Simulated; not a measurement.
# Optical spectrum of FeH2S2 (model structure), level by level, part 2 of 2

Aim: to see which settings the spectrum of FeH2S2 (model structure) depends on, and what each costs. The cell was made here by substitution or stacking, whether or not such a phase is known.

DFT, PBE+U, plane-wave PAW, default files, scalar-relativistic, independent-particle optical response without local fields.

So far. Step 4 (Biaxial strain, x +6.0 %, y +6.0 %): The static polarisability goes from 1.82 to 1.76 Å, the least direct gap goes from 3.01 to 3.03 eV, the onset goes from 3.33 to 3.19 eV and the strongest peak goes from 6.89 to 6.57 eV, at about the same cost. Step 5 (Settings drawn wide): The static polarisability stays at 1.82 Å, the least direct gap stays at 3.01 eV, the onset stays at 3.33 eV and the strongest peak stays at 6.89 eV, at about the same cost.

## 7. Functional LDA

The cell stays as it is, so only the potential changes with the functional.

This step: DFT, LDA+U, plane-wave PAW, default files, scalar-relativistic, independent-particle optical response without local fields.

File input.yaml:

```yaml
crystal:
  lattice:
    - [3.873142168, -0.1319008188, 0.0]
    - [1.8328857674, 3.4145508993, 0.0]
    - [0.0, 0.0, 20.1]
  atoms:
    - { symbol: Fe, position: [0.3588043427, 0.2921961693, 0.5], spin: 3.0 }
    - { symbol: S, position: [0.0183689755, -0.0480566799, 0.5604805837] }
    - { symbol: S, position: [0.6990571919, 0.6326315365, 0.4395194163] }
    - { symbol: H, position: [0.0536557729, 0.987595515, 0.6267688355] }
    - { symbol: H, position: [0.663404997, 0.5973447391, 0.3732311645] }
magnetization:
  spin_polarized: true
kpoints:
  mp_grid: { grid: [8, 8, 1] }
scf:
  occupations: { method: gaussian, width: 0.02 }
hamiltonian:
  xc: lda
  pseudopotentials: { kind: paw }
  hubbard: [{ species: Fe, l: d, u_eff: 5.3 }]
output:
  optics:
    e_range: [0, 20]
    de: 0.05
    sigma: 0.1
    nscf_kmesh: { grid: [12, 12, 1] }
    bands: { spectra_wanted_up_to: 20 }
```

On the command line:

```bash
$ dft run input.yaml --threads 4 --pin off --max-ram 8192MiB --backend cpu --events-out ev --progress --plain --runs-dir out
```

Numbers of over 12 decimals in the logs are rounded to 6 here.

The program printed:

```text
[...]
Crystal: 5 atoms, lattice volume = 270.683 Å³
Basis set: ecut = 420 eV, 5323 PW (Γ)
Bands: 22, of which v1, the nominal top of the filled ones, is band 15 counted from 1 (14 counted from 0)
[...]
k-points: 21 of 64 (time reversal used)
[...]
SCF 1 converged in 46 iterations: F = -6188.383488 eV  dr2 = 2.48e-13
[...]
k-points: 34 of 64 (time reversal used)
[...]
SCF converged after 46 iterations
Magnetization: 4.0000 μB (17.0000 up, 13.0000 down)
[...]
Free energy (F): -6188.383488 eV
[...]
Fermi energy:    -0.895385 eV
[...]
(head of the table of spectra)
# eps_inf(xx yy zz) = 2.246498 2.227061 2.092592
# eps_inf_bands = all
# eps_inf_summed_bands(xx yy zz) = 2.234732 2.214984 2.081303
# eps_inf_completed(xx yy zz) = 2.246498 2.227061 2.092592
# k_sum = mesh_cells
# eps2_relative_error = 0.0006
# eps_inf_relative_error = 0.0041
# f_sum_n_eff(xx yy zz) = 17.579939 17.440581 17.784855 of n_electrons = 30.000000
# f_sum_n_eff_momentum_only(xx yy zz) = 18.533985 18.495501 18.912939
# n_bands = 104
# n_bands_set_by = photon_energy
# valid_up_to_ev = 26.618652
# evaluated_top_ev = 118.300000
# all_electron_strengths = true
# band_completion = completed
# lanczos_steps = 6
# wanted_up_to_ev = 20.000000
# change_inside_cells = 0.0003 (estimated)
```

Elapsed: 1.9 min, on 4 threads of Intel Xeon Platinum 8375C at 2.90GHz (Ice Lake), shared host; peak memory 2.8 GiB; 7.6 min of CPU time.

Read-outs, printed or worked out from the files:

* absolute magnetization: 4.011 μB
* site moments: 3.577, 0.02012, 0.02012, 0.003592, 0.003592 μB
* static polarisability along x: 1.994 Å
* onset (0.5 % absorbance, or the direct gap if higher): 3.040 eV
* strongest absorbance peak: 6.687 eV
* peak absorbance: 13.02 %
* least direct gap on the mesh: 2.902 eV
* spectra valid up to: 26.62 eV
* program's estimate of the k-sum error in Im epsilon: 0.06 %

The absorbance of the free sheet, E ∥ x has structure finer than the step of the table below, so its rows give means over 0.5 eV, whole bins alone (the curve runs from 0 to 20 eV). Peaks (eV: height): base run 4.40: 7.80, 6.90: 12.7, 8.20: 11.8; functional LDA 4.10: 8.44, 6.70: 13.0, 8.00: 11.8, 13.40: 7.23.

The runs together, line E ∥ x. The absorbance of the free sheet, E ∥ x by photon energy; means over each step:

```csv
photon energy (eV),base run (%),functional LDA (%)
2.5,0,3.9e-5
3.0,0.0908,0.619
3.5,1.86,3.64
4.0,5.09,6.87
4.5,6.54,6.90
5.0,6.11,5.90
5.5,5.73,5.33
6.0,8.30,9.36
6.5,10.8,11.8
7.0,11.6,10.9
7.5,10.4,9.81
8.0,10.4,10.9
8.5,9.92,9.50
9.0,9.55,9.61
9.5,9.37,9.24
10.0,9.45,9.29
10.5,8.87,8.62
11.0,7.17,6.51
11.5,6.25,5.97
12.0,6.77,6.61
12.5,6.60,6.56
13.0,6.56,6.56
13.5,7.16,6.77
14.0,5.83,5.50
14.5,4.98,4.56
15.0,4.00,3.77
15.5,3.73,3.55
16.0,3.50,3.29
16.5,3.28,3.20
17.0,3.28,3.10
17.5,2.91,2.97
18.0,2.59,2.46
18.5,2.23,2.12
19.0,2.07,2.01
19.5,1.78,1.75
```

The static polarisability goes from 1.82 to 1.99 Å, the least direct gap goes from 3.01 to 2.90 eV, the onset goes from 3.33 to 3.04 eV and the strongest peak goes from 6.89 to 6.69 eV, at about the same cost.

## 8. Line width, 0.03 eV

The broadening is typed; it stands in for lifetimes and for the finite mesh, and it sets peak heights.

This step: DFT, PBE+U, plane-wave PAW, default files, scalar-relativistic, independent-particle optical response without local fields.

Changes to input.yaml since step 7:

```diff
@@ -18,3 +18,3 @@
 hamiltonian:
-  xc: lda
+  xc: pbe
   pseudopotentials: { kind: paw }
@@ -25,3 +25,3 @@
     de: 0.05
-    sigma: 0.1
+    sigma: 0.03
     nscf_kmesh: { grid: [12, 12, 1] }
```

The program printed:

```text
[...]
Crystal: 5 atoms, lattice volume = 270.683 Å³
Basis set: ecut = 420 eV, 5323 PW (Γ)
Bands: 22, of which v1, the nominal top of the filled ones, is band 15 counted from 1 (14 counted from 0)
[...]
k-points: 21 of 64 (time reversal used)
[...]
SCF 1 converged in 47 iterations: F = -6315.458480 eV  dr2 = 5.66e-13
[...]
k-points: 34 of 64 (time reversal used)
[...]
SCF 2 converged in 4 iterations: F = -6315.458480 eV  dr2 = 1.95e-8
[...]
SCF converged after 47 iterations
Magnetization: 4.0000 μB (17.0000 up, 13.0000 down)
[...]
Free energy (F): -6315.458480 eV
[...]
Fermi energy:    -0.599035 eV
[...]
(head of the table of spectra)
# eps_inf(xx yy zz) = 2.140775 2.125157 2.047173
# eps_inf_bands = all
# eps_inf_summed_bands(xx yy zz) = 2.128924 2.113000 2.035846
# eps_inf_completed(xx yy zz) = 2.140775 2.125157 2.047173
# k_sum = mesh_cells
# eps2_relative_error = 0.0026
# eps_inf_relative_error = 0.0041
# f_sum_n_eff(xx yy zz) = 17.559363 17.414688 17.768007 of n_electrons = 30.000000
# f_sum_n_eff_momentum_only(xx yy zz) = 18.390107 18.349495 18.787367
# n_bands = 103
# n_bands_set_by = photon_energy
# valid_up_to_ev = 26.678975
# evaluated_top_ev = 118.550000
# all_electron_strengths = true
# band_completion = completed
# lanczos_steps = 6
# wanted_up_to_ev = 20.000000
# change_inside_cells = 0.0003 (estimated)
```

Run time: 2 min. Hardware: 4 threads; peak memory 2.8 GiB.

This step gave:

```
absolute magnetization                                : 4.018 μB
site moments                                          : 3.611, 0.01776, 0.01776, 0.003512, 0.003512 μB
static polarisability along x                         : 1.825 Å
onset (0.5 % absorbance, or the direct gap if higher) : 3.368 eV
strongest absorbance peak                             : 6.871 eV
peak absorbance                                       : 13.72 %
least direct gap on the mesh                          : 3.012 eV
bands summed                                          : 103
spectra valid up to                                   : 26.68 eV
program's estimate of the k-sum error in Im epsilon   : 0.26 %
electrons in the f-sum                                : 17.56
```

The absorbance of the free sheet, E ∥ x has structure finer than the step of the table below, so its rows give means over 0.5 eV, whole bins alone (the curve runs from 0 to 20 eV). Peaks (eV: height): base run 4.40: 7.80, 6.90: 12.7, 8.20: 11.8; line width, 0.03 eV 6.15: 12.4, 6.50: 12.2, 6.85: 13.6, 7.45: 12.4, 8.15: 12.6, 8.90: 10.9, 9.75: 10.7.

The runs together, line E ∥ x. Absorbance of the free sheet, E ∥ x against photon energy; means over each step:

```csv
photon energy (eV),base run (%),"line width, 0.03 eV (%)"
2.5,0,0
3.0,0.0908,0.0869
3.5,1.86,1.85
4.0,5.09,5.08
4.5,6.54,6.54
5.0,6.11,6.13
5.5,5.73,5.67
6.0,8.30,8.37
6.5,10.8,10.7
7.0,11.6,11.6
7.5,10.4,10.4
8.0,10.4,10.5
8.5,9.92,9.86
9.0,9.55,9.51
9.5,9.37,9.39
10.0,9.45,9.48
10.5,8.87,8.84
11.0,7.17,7.17
11.5,6.25,6.24
12.0,6.77,6.75
12.5,6.60,6.60
13.0,6.56,6.57
13.5,7.16,7.21
14.0,5.83,5.81
14.5,4.98,4.95
15.0,4.00,4.00
15.5,3.73,3.73
16.0,3.50,3.50
16.5,3.28,3.26
17.0,3.28,3.30
17.5,2.91,2.91
18.0,2.59,2.59
18.5,2.23,2.22
19.0,2.07,2.08
19.5,1.78,1.78
```

The static polarisability stays at 1.82 Å, the least direct gap stays at 3.01 eV, the onset goes from 3.33 to 3.37 eV and the strongest peak goes from 6.89 to 6.87 eV, at about the same cost.

## 9. Cost and result

Missteps, static runs and runs along another axis are left out of this table.

Times are for 4 threads of Intel Xeon Platinum 8375C at 2.90GHz (Ice Lake), shared host. Results by setting:

```csv
no.,run,static polarisability along x (Å),"onset (0.5 % absorbance, or the direct gap if higher) (eV)",strongest absorbance peak (eV),least direct gap on the mesh (eV),time,memory (GiB)
1,spectrum,1.825,3.335,6.886,3.012,1.9 min,2.8
2,"biaxial strain, x +6.0 %, y +6.0 %",1.757,3.186,6.573,3.035,1.8 min,2.7
3,settings drawn wide,1.825,3.335,6.886,3.012,1.9 min,2.8
4,functional LDA,1.994,3.040,6.687,2.902,1.9 min,2.8
5,"line width, 0.03 eV",1.825,3.368,6.871,3.012,2 min,2.8
```

## 10. What came out

```
static polarisability along x                         : 1.82 Å
onset (0.5 % absorbance, or the direct gap if higher) : 3.33 eV
strongest absorbance peak                             : 6.89 eV
peak absorbance                                       : 12.7 %
```

In words: The static polarisability, missteps apart, moves most in “functional LDA” (+9 %) and “biaxial strain, x +6.0 %, y +6.0 %” (-4 %). It changes by under 1 % in “line width, 0.03 eV” and “settings drawn wide”. In the base run the highest peak of the absorbance is 12.7 % of normally incident light, at 6.89 eV (E ∥ x, up to 20 eV). Across the runs of step 9 the static polarisability along x runs from 1.76 Å (biaxial strain, x +6.0 %, y +6.0 %) to 1.99 Å (functional LDA). Excitons and phonon-assisted transitions are missing, and so are local fields. In the base run ε includes the program's bounded estimate of what the bands above those summed add. The magnetic state comes from one start and need not be the lowest. In the base run the cell is 20.1 Å high, and the in-plane polarisability is (ε − 1) times that height over 4π; a run in another cell uses its own height.

[Logs are printed without paths, hosts, clocks, repeated set-up lines and the standing remarks that a program may print on its own settings, such as how far it seeks lower states.]

[Hosts, paths, dates, database ids (printed as entryN), source tags and the programs' standing remarks are cut or masked in the printed files.]
